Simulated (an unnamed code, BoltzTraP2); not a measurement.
# How the level of theory moves the band edges of GaAs

Which level of theory is worth its cost for the band edges of GaAs?

Calculated with the unnamed code; DFT LDA, scalar-relativistic, plane waves, PAW, in the first sound run; inputs show where later runs differ.

**Measured values to reproduce.**

“Evidence of valence band perturbations in GaAsN/GaAs(001): A combined variable-angle spectroscopic ellipsometry and modulated photoreflectance investigation” (2008, arxiv:0805.2212) reports for GaAs, zincblende, by modulated photoreflectance, low-field lineshape fit (semi-insulating GaAs(001) reference substrate, 300 K): band gap (direct gap E0 at Gamma from PR) 1.418 ± 0.005 eV.

## Step 1: Set-up

Symmetry: F-43m, No. 216, cubic system. Conventional cell: a = 5.654 Å, b = 5.654 Å, c = 5.654 Å, α = 90.00°, β = 90.00°, γ = 90.00°. Ga has 4 As at 2.45 Å nearest. As has 4 Ga at 2.45 Å nearest. Farther neighbours are not listed.

## Step 2: Run at the given cell

The cell keeps its given size, so that the results do not carry the functional's error in volume. Symmetry or small forces leave the ions in place.

input.yaml reads:

```yaml
crystal:
  lattice:
    - [0.0, 2.82685, 2.82685]
    - [2.82685, 0.0, 2.82685]
    - [2.82685, 2.82685, 0.0]
  atoms:
    - { symbol: Ga, position: [0.0, 0.0, 0.0] }
    - { symbol: As, position: [0.75, 0.75, 0.75] }
kpoints:
  mp_grid: { grid: [12, 12, 12] }
hamiltonian:
  xc: lda
scf:
  occupations: { method: gaussian, width: 0.01 }
output:
  forces: true
  stress: true
  eigenvalues: true
  populations: true
```

On the command line:

```sh
$ dft run input.yaml --threads 4 --pin off --max-ram 9216MiB --backend cpu --events-out ev --progress --plain --runs-dir out
```

Numbers of over 12 decimals in the logs are rounded to 6 here.

Output:

```text
Engine: dft, x86_64-unknown-linux-gnu
Pseudopotentials: kind: paw
Pseudopotential: Ga, paw, valence charge 13, recommended cutoff 420 eV (normal), Ga.paw
Pseudopotential: As, paw, valence charge 15, recommended cutoff 420 eV (normal), As.paw
Functional definition: SPW92
  exchange = slater_x
  correlation = pw_c
Crystal: 2 atoms, lattice volume = 45.179 Å³
Basis set: ecut = 420 eV, 893 PW (Γ)
[...]
k-point 1: bands = [... 10 lower, -4.8321, 6.5788, 7.7549, 7.7549, 9.0736, 11.6924, 11.7259, 11.7259]
  k-point 2: bands = [... 10 lower, -4.5944, 5.0875, 7.4870, 7.4870, 9.3547, 12.1036, 12.1036, 12.4426]
  k-point 71: bands = [... 10 lower, -2.3662, 1.1830, 4.3144, 4.5048, 12.4038, 12.5063, 13.1695, 13.8248]
--- Löwdin populations: 2 sites ---
  site symbol       q [e]
     0     Ga     12.9685
     1     As     14.9915
  spilling = 0.001430 (of n_electrons = 28.000000)
[key lines of the parts left out:]
SCF converged after 6 iterations
Free energy (F): -8481.290361 eV
Fermi energy:    8.011633 eV
P = ⅓ Tr σ = -1.8766 GPa (-18.766 kbar)
```

Run time: 1.3 s. Hardware: 4 threads of Intel Xeon Platinum 8375C at 2.90GHz (Ice Lake), shared host; peak memory 0.46 GiB.

Numbers from this step:

```yaml
free_energy: -8481.2904 eV
pressure: -1.877 GPa
energy_per_atom: -4240.6452 eV
volume_per_atom: 22.59 Å³
vbm_k: 0, 0, 0
cbm_k: 0, 0, 0
gap_on_the_ground_state_mesh: 0.2848 eV
direct_gap_on_the_ground_state_mesh: 0.2848 eV
```

The run ends at a pressure of -1.88 GPa.

## Step 3: Curvature at the band edges

The curvature is taken from levels at small steps around each extremum, in 13 directions and at two step lengths.

input.yaml, the sections that differ from step 2:

```yaml
scf:
  occupations: { method: gaussian, width: 0.01 }
  n_extra_bands: 8
output:
  eigenvalues: true
  eigenstates:
    kpoints:
      - [0.0, 0.0, 0.0]
      - [0.0, 0.003599257, 0.003599257]
      - [0.003599257, 0.0, 0.003599257]
      - [0.003599257, 0.003599257, 0.0]
      - [0.002545059, 0.002545059, 0.005090118]
      - [-0.002545059, 0.002545059, 0.0]
      - [0.002545059, 0.005090118, 0.002545059]
      - [-0.002545059, 0.0, 0.002545059]
      [... 151 more points cut here ...]
checkpoint:
  read: start.run
  write: ck
  compress: false
  write_wavefunctions: false
  write_every: 100000
# crystal, kpoints, hamiltonian: as in step 2
```

Output:

```text
[...]
Crystal: 2 atoms, lattice volume = 45.179 Å³
Basis set: ecut = 420 eV, 893 PW (Γ)
Bands: 22, of which v1, the nominal top of the filled ones, is band 14 counted from 1 (13 counted from 0)
Symmetry: 24 space group operations
[...]
k-points: 72 of 1728 (time reversal used)
[...]
--- Band table (eV; the first three rows and the last of 72) ---
  k-point 0: bands = [... 10 lower, -4.9137, 7.8690, 7.8690, 7.8690, 8.1538, 11.5571, 11.5571, 11.5571, ... 4 higher]
  k-point 1: bands = [... 10 lower, -4.8321, 6.5788, 7.7549, 7.7549, 9.0736, 11.6924, 11.7259, 11.7259, ... 4 higher]
  k-point 2: bands = [... 10 lower, -4.5944, 5.0875, 7.4870, 7.4870, 9.3547, 12.1036, 12.1036, 12.4426, ... 4 higher]
  k-point 71: bands = [... 10 lower, -2.3662, 1.1830, 4.3144, 4.5048, 12.4038, 12.5063, 13.1695, 13.8248, ... 4 higher]
[key lines of the parts left out:]
SCF converged after 3 iterations
Free energy (F): -8481.290361 eV
Fermi energy:    8.011621 eV
```

The job ended after 2.7 s (4 threads; peak memory 0.46 GiB).

Numbers from this step:

- gap: 0.2848 eV
- least direct gap at the extrema: 0.2848 eV

Principal masses from central differences at 0.008 and 0.03 1/Å; none where several bands meet, where no mass tensor could be fitted or where the gap at the point is too small for a parabola. Band extrema:

```csv
band,point,k1,k2,k3,valleys in the zone,degeneracy,E - E_VBM (eV),direct gap there (eV),m1 (m_e),m2 (m_e),m3 (m_e),DOS mass of one valley (m_e),conductivity mass (m_e),non-parabolicity (1/eV)
conduction,Γ,0,0,0,1,1,0.2848,0.2848,0.0175,0.0175,0.0175,0.0175,0.0175,3.2
conduction,L,0,0,-0.5,4,1,0.8478,1.991,0.0965,0.0965,1.72,0.252,0.141,0.48
valence,Γ,0,0,0,1,3,0,0.2848,-,-,-,-,-,-
```

The refined gap is 0.285 eV, within a few meV of the value on the ground-state mesh. The valence top is threefold here, which spin–orbit coupling would split.

## Step 4: Self-consistent run, PBE with spin–orbit coupling

This step: DFT PBE, spin-orbit coupling, plane waves, PAW (unnamed code).

input.yaml, the sections that differ from step 3:

```yaml
hamiltonian:
  xc: pbe
  pseudopotentials: { kind: paw_fr }
scf:
  occupations: { method: gaussian, width: 0.01 }
output:
  forces: true
  stress: true
  eigenvalues: true
  populations: true
  write_density: true
  write_potential: true
  elf: true
  volumetric_format: npy
magnetization:
  noncollinear: true
  spin_orbit: true
# crystal, kpoints: as in step 3
# checkpoint: removed
```

Output:

```text
[...]
non-collinear run that drives no moment, with spin-orbit: no starting moment large enough to seed its density (crystal.atoms[].spin), no starting occupations that ask for one, no magnetisation constraint and no magnetic field, so the semilocal B_xc is pinned to zero
Crystal: 2 atoms, lattice volume = 45.179 Å³
[...]
k-point 2: bands = [... 24 lower, 7.6931, 7.6931, 7.9052, 7.9084, 9.8171, 9.8171, 12.4032, 12.4032, ... 4 higher]
  k-point 71: bands = [... 24 lower, 4.5835, 4.7053, 4.8276, 4.8673, 12.6921, 12.8808, 12.9054, 12.9386, ... 4 higher]
--- Löwdin populations: 2 sites ---
  site symbol       q [e]
     0     Ga     12.9479
     1     As     15.0109
  spilling = 0.001472 (of n_electrons = 28.000000)
[key lines of the parts left out:]
SCF converged after 7 iterations
Magnetization: |M| = 0.0000 μB,  M = (+0.0000, +0.0000, +0.0000) μB
Free energy (F): -8640.046450 eV
Fermi energy:    8.495441 eV
P = ⅓ Tr σ = 3.2873 GPa (32.873 kbar)
```

Run time: 6 s. Hardware: 4 threads; peak memory 0.7 GiB; 22 s of CPU time.

This step gave:

```
free energy                         : -8640.0464 eV
pressure                            : 3.287 GPa
energy per atom                     : -4320.0232 eV
gap on the ground-state mesh        : 0.4081 eV
direct gap on the ground-state mesh : 0.4081 eV
```

For the gap on the ground-state mesh, step 2 gave 0.285 eV; this run, with PBE spin-orbit, gives 0.408 eV.

## Step 5: Curvature at the band edges, PBE with spin–orbit coupling

input.yaml, the sections that differ from step 4:

```yaml
scf:
  occupations: { method: gaussian, width: 0.01 }
  n_extra_bands: 16
output:
  eigenvalues: true
  eigenstates:
    kpoints:
      - [0.0, 0.0, 0.0]
      - [0.0, 0.003599257, 0.003599257]
      - [0.003599257, 0.0, 0.003599257]
      - [0.003599257, 0.003599257, 0.0]
      - [0.002545059, 0.002545059, 0.005090118]
      - [-0.002545059, 0.002545059, 0.0]
      - [0.002545059, 0.005090118, 0.002545059]
      - [-0.002545059, 0.0, 0.002545059]
      [... 204 more points cut here ...]
checkpoint:
  read: start.run
  write: ck
  compress: false
  write_wavefunctions: false
  write_every: 100000
# crystal, kpoints, hamiltonian, magnetization: as in step 4
```

Output:

```text
[...]
k-point 0: bands = [... 24 lower, 8.2913, 8.2913, 8.2913, 8.2913, 8.6996, 8.6996, 11.7971, 11.7971, ... 12 higher]
  k-point 1: bands = [... 24 lower, 7.9631, 7.9631, 8.1754, 8.1775, 9.5434, 9.5434, 11.9850, 11.9850, ... 12 higher]
  k-point 2: bands = [... 24 lower, 7.6932, 7.6932, 7.9052, 7.9085, 9.8172, 9.8172, 12.4033, 12.4033, ... 12 higher]
  k-point 71: bands = [... 24 lower, 4.5836, 4.7054, 4.8277, 4.8674, 12.6922, 12.8809, 12.9056, 12.9388, ... 12 higher]
[key lines of the parts left out:]
SCF converged after 3 iterations
Magnetization: |M| = 0.0000 μB,  M = (+0.0000, +0.0000, +0.0000) μB
Free energy (F): -8640.046447 eV
Fermi energy:    8.495553 eV
```

Elapsed: 14 s, on 4 threads; peak memory 0.77 GiB.

This step gave:

* gap: 0.4083 eV
* valence splittings: 0.3347 eV below the top, at the valence-band maximum
* split-off energy at Γ: 0.3347 eV
* gap on the ground-state mesh: 0.4083 eV
* direct gap on the ground-state mesh: 0.4083 eV
* least direct gap at the extrema: 0.4083 eV

Principal masses from central differences at 0.008 and 0.03 1/Å; none where several bands meet, where no mass tensor could be fitted or where the gap at the point is too small for a parabola. Band extrema:

```csv
band,point,k1,k2,k3,valleys in the zone,degeneracy,E - E_VBM (eV),direct gap there (eV),m1 (m_e),m2 (m_e),m3 (m_e),DOS mass of one valley (m_e),conductivity mass (m_e),non-parabolicity (1/eV)
conduction,Γ,0,0,0,1,2,0.4083,0.4083,0.0282,0.0282,0.0282,0.0282,0.0282,2.2
conduction,L,0,0,-0.5,4,2,0.8944,2.044,0.102,0.102,1.74,0.263,0.149,0.46
conduction,Γ-X 0.85,0,0.4265,0.4265,6,2,1.311,3.965,0.218,0.218,1.07,0.37,0.296,-
valence,Γ,0,0,0,1,4,0,0.4083,-,-,-,-,-,-
```

The gap goes from 0.28 eV at the first level to 0.41 eV.

## Step 6: Ground state, BLYP

The same cell under BLYP, so that only the level of theory changes.

This step: DFT BLYP, scalar-relativistic, plane waves, PAW (unnamed code).

input.yaml, the sections that differ from step 5:

```yaml
hamiltonian:
  xc: blyp
scf:
  occupations: { method: gaussian, width: 0.01 }
output:
  forces: true
  stress: true
  eigenvalues: true
  populations: true
# crystal, kpoints: as in step 5
# magnetization: removed
# checkpoint: removed
```

Output:

```text
[...]
Crystal: 2 atoms, lattice volume = 45.179 Å³
Basis set: ecut = 420 eV, 893 PW (Γ), exchange–correlation on 54×54×54 points (8 copies of the dense FFT grid, shifted against one another)
Bands: 18, of which v1, the nominal top of the filled ones, is band 14 counted from 1 (13 counted from 0)
Symmetry: 24 space group operations
[...]
k-points: 72 of 1728 (time reversal used)
[...]
k-point 1: bands = [... 10 lower, -4.0873, 7.3215, 8.4697, 8.4697, 9.8326, 12.5231, 12.5260, 12.5260]
  k-point 2: bands = [... 10 lower, -3.8523, 5.8388, 8.2070, 8.2070, 10.1446, 12.8999, 12.8999, 13.3004]
  k-point 71: bands = [... 10 lower, -1.6643, 1.9261, 5.1269, 5.3192, 13.1407, 13.4601, 14.0246, 14.7930]
--- Löwdin populations: 2 sites ---
  site symbol       q [e]
     0     Ga     12.9360
     1     As     15.0198
  spilling = 0.001579 (of n_electrons = 28.000000)
[key lines of the parts left out:]
SCF converged after 7 iterations
Free energy (F): -8660.296420 eV
Fermi energy:    8.757138 eV
P = ⅓ Tr σ = 6.8439 GPa (68.439 kbar)
```

Wall time 1.4 s (4 threads); peak memory 0.46 GiB; 4.7 s of CPU time.

This step gave:

* free energy: -8660.2964 eV
* pressure: 6.844 GPa
* energy per atom: -4330.1482 eV
* gap on the ground-state mesh: 0.3521 eV
* direct gap on the ground-state mesh: 0.3521 eV

Against step 2 (now BLYP), the gap on the ground-state mesh goes from 0.285 to 0.352 eV.

## Step 7: Effective masses, BLYP

The geometry of step 3 again, with the functional changed.

input.yaml, the sections that differ from step 6:

```yaml
scf:
  occupations: { method: gaussian, width: 0.01 }
  n_extra_bands: 8
output:
  eigenvalues: true
  eigenstates:
    kpoints:
      - [0.0, 0.0, 0.0]
      - [0.0, 0.003599257, 0.003599257]
      - [0.003599257, 0.0, 0.003599257]
      - [0.003599257, 0.003599257, 0.0]
      - [0.002545059, 0.002545059, 0.005090118]
      - [-0.002545059, 0.002545059, 0.0]
      - [0.002545059, 0.005090118, 0.002545059]
      - [-0.002545059, 0.0, 0.002545059]
      [... 151 more points cut here ...]
checkpoint:
  read: start.run
  write: ck
  compress: false
  write_wavefunctions: false
  write_every: 100000
# crystal, kpoints, hamiltonian: as in step 6
```

Total energies of two functionals don't compare.

Output:

```text
[...]
Crystal: 2 atoms, lattice volume = 45.179 Å³
Basis set: ecut = 420 eV, 893 PW (Γ), exchange–correlation on 54×54×54 points (8 copies of the dense FFT grid, shifted against one another)
Bands: 22, of which v1, the nominal top of the filled ones, is band 14 counted from 1 (13 counted from 0)
Symmetry: 24 space group operations
[...]
k-points: 72 of 1728 (time reversal used)
[...]
--- Band table (eV; the first three rows and the last of 72) ---
  k-point 0: bands = [... 10 lower, -4.1681, 8.5809, 8.5809, 8.5809, 8.9330, 12.3605, 12.3605, 12.3605, ... 4 higher]
  k-point 1: bands = [... 10 lower, -4.0874, 7.3215, 8.4697, 8.4697, 9.8325, 12.5231, 12.5260, 12.5260, ... 4 higher]
  k-point 2: bands = [... 10 lower, -3.8523, 5.8388, 8.2070, 8.2070, 10.1446, 12.8999, 12.8999, 13.3004, ... 4 higher]
  k-point 71: bands = [... 10 lower, -1.6644, 1.9260, 5.1269, 5.3192, 13.1407, 13.4601, 14.0246, 14.7930, ... 4 higher]
[key lines of the parts left out:]
SCF converged after 3 iterations
Free energy (F): -8660.296420 eV
Fermi energy:    8.757125 eV
```

Run time: 2.8 s. Hardware: 4 threads; peak memory 0.47 GiB; 10 s of CPU time.

Numbers from this step:

```
gap                             : 0.3521 eV
least direct gap at the extrema : 0.3521 eV
```

Principal masses from central differences at 0.008 and 0.03 1/Å; none where several bands meet, where no mass tensor could be fitted or where the gap at the point is too small for a parabola. Band extrema:

| band | point | k1 | k2 | k3 | valleys in the zone | degeneracy | E - E_VBM (eV) | direct gap there (eV) | m1 (m_e) | m2 (m_e) | m3 (m_e) | DOS mass of one valley (m_e) | conductivity mass (m_e) | non-parabolicity (1/eV) |
| --- | --- | --- | --- | --- | --- | --- | --- | --- | --- | --- | --- | --- | --- | --- |
| conduction | Γ | 0 | 0 | 0 | 1 | 1 | 0.3521 | 0.3521 | 0.0214 | 0.0214 | 0.0214 | 0.0214 | 0.0214 | 2.7 |
| conduction | L | 0 | 0 | -0.5 | 4 | 1 | 0.9775 | 2.106 | 0.103 | 0.103 | 1.77 | 0.266 | 0.15 | 0.46 |
| valence | Γ | 0 | 0 | 0 | 1 | 3 | 0 | 0.3521 | - | - | - | - | - | - |

The gap goes from 0.28 eV at the first level to 0.35 eV.

## Step 8: Ground state, r2SCAN

The same cell under r2SCAN, with the cutoff that its files recommend.

This step: DFT r2SCAN, scalar-relativistic, plane waves, PAW (unnamed code).

input.yaml, the sections that differ from step 7:

```yaml
hamiltonian:
  xc: r2scan
scf:
  occupations: { method: gaussian, width: 0.01 }
output:
  forces: true
  stress: true
  eigenvalues: true
  populations: true
# crystal, kpoints: as in step 7
# checkpoint: removed
```

Output:

```text
[...]
Crystal: 2 atoms, lattice volume = 45.179 Å³
Basis set: ecut = 500 eV, 1139 PW (Γ), exchange–correlation on 120×120×120 points (64 copies of the dense FFT grid, shifted against one another)
Bands: 18, of which v1, the nominal top of the filled ones, is band 14 counted from 1 (13 counted from 0)
Symmetry: 24 space group operations
[...]
k-point 1: bands = [... 10 lower, -5.1856, 6.8080, 7.8201, 7.8201, 9.6930, 12.1621, 12.1621, 12.1706]
  k-point 2: bands = [... 10 lower, -4.9341, 5.2457, 7.5449, 7.5449, 9.9643, 12.5562, 12.5562, 13.0482]
  k-point 71: bands = [... 10 lower, -2.5849, 1.1488, 4.2944, 4.5028, 12.9704, 13.0075, 13.8557, 14.4300]
--- Löwdin populations: 2 sites ---
  site symbol       q [e]
     0     Ga     12.9079
     1     As     15.0483
  spilling = 0.001565 (of n_electrons = 28.000000)
[key lines of the parts left out:]
SCF converged after 6 iterations
Free energy (F): -8655.757430 eV
Fermi energy:    8.444411 eV
P = ⅓ Tr σ = 0.5145 GPa (5.145 kbar)
```

Run time: 2.4 s. Hardware: 4 threads; peak memory 0.59 GiB.

This step gave:

| Item | Value |
| --- | --- |
| free energy | -8655.7574 eV |
| pressure | 0.5145 GPa |
| energy per atom | -4327.8787 eV |
| gap on the ground-state mesh | 1.016 eV |
| direct gap on the ground-state mesh | 1.016 eV |

Against step 6 (now r2SCAN and cutoff 500 eV), the gap on the ground-state mesh goes from 0.352 to 1.02 eV and the pressure goes from 6.84 GPa to 0.515 GPa.

## Step 9: Effective masses, r2SCAN

input.yaml, the sections that differ from step 8:

```yaml
scf:
  occupations: { method: gaussian, width: 0.01 }
  n_extra_bands: 8
output:
  eigenvalues: true
  eigenstates:
    kpoints:
      - [0.0, 0.0, 0.0]
      - [0.0, 0.003599257, 0.003599257]
      - [0.003599257, 0.0, 0.003599257]
      - [0.003599257, 0.003599257, 0.0]
      - [0.002545059, 0.002545059, 0.005090118]
      - [-0.002545059, 0.002545059, 0.0]
      - [0.002545059, 0.005090118, 0.002545059]
      - [-0.002545059, 0.0, 0.002545059]
      [... 204 more points cut here ...]
checkpoint:
  read: start.run
  write: ck
  compress: false
  write_wavefunctions: false
  write_every: 100000
# crystal, kpoints, hamiltonian: as in step 8
```

Output:

```text
[...]
Crystal: 2 atoms, lattice volume = 45.179 Å³
Basis set: ecut = 500 eV, 1139 PW (Γ), exchange–correlation on 120×120×120 points (64 copies of the dense FFT grid, shifted against one another)
Bands: 22, of which v1, the nominal top of the filled ones, is band 14 counted from 1 (13 counted from 0)
Symmetry: 24 space group operations
[...]
k-points: 72 of 1728 (time reversal used)
[...]
--- Band table (eV; the first three rows and the last of 72) ---
  k-point 0: bands = [... 10 lower, -5.2720, 7.9365, 7.9365, 7.9365, 8.9524, 11.9871, 11.9871, 11.9871, ... 4 higher]
  k-point 1: bands = [... 10 lower, -5.1855, 6.8081, 7.8202, 7.8202, 9.6930, 12.1621, 12.1621, 12.1706, ... 4 higher]
  k-point 2: bands = [... 10 lower, -4.9340, 5.2457, 7.5449, 7.5449, 9.9644, 12.5562, 12.5562, 13.0482, ... 4 higher]
  k-point 71: bands = [... 10 lower, -2.5848, 1.1488, 4.2944, 4.5028, 12.9704, 13.0075, 13.8557, 14.4300, ... 4 higher]
[key lines of the parts left out:]
SCF converged after 2 iterations
Free energy (F): -8655.757430 eV
Fermi energy:    8.444469 eV
```

Elapsed: 4.7 s, on 4 threads; peak memory 0.55 GiB.

This step gave:

* gap: 1.016 eV
* least direct gap at the extrema: 1.016 eV

Principal masses from central differences at 0.008 and 0.03 1/Å; none where several bands meet, where no mass tensor could be fitted or where the gap at the point is too small for a parabola. Band extrema:

```csv
band,point,k1,k2,k3,valleys in the zone,degeneracy,E - E_VBM (eV),direct gap there (eV),m1 (m_e),m2 (m_e),m3 (m_e),DOS mass of one valley (m_e),conductivity mass (m_e),non-parabolicity (1/eV)
conduction,Γ,0,0,0,1,1,1.016,1.016,0.0532,0.0532,0.0532,0.0532,0.0532,1.1
conduction,L,0,0,-0.5,4,1,1.375,2.559,0.11,0.11,1.7,0.273,0.159,0.4
conduction,Γ-X 0.85,0,0.4249,0.4249,6,1,1.706,4.385,0.214,0.214,1.02,0.36,0.291,-
valence,Γ,0,0,0,1,3,0,1.016,-,-,-,-,-,-
```

The gap goes from 0.28 eV at the first level to 1.02 eV.

(Continued in part 2 of 2.)

[Launcher and loader lines and one remark on files are left out of these logs.]

[Logs are printed without paths, hosts, clocks, repeated set-up lines and the standing remarks that a program may print on its own settings, such as how far it seeks lower states.]

[Hosts, paths, dates, database ids (printed as entryN), source tags and the programs' standing remarks are cut or masked in the printed files.]
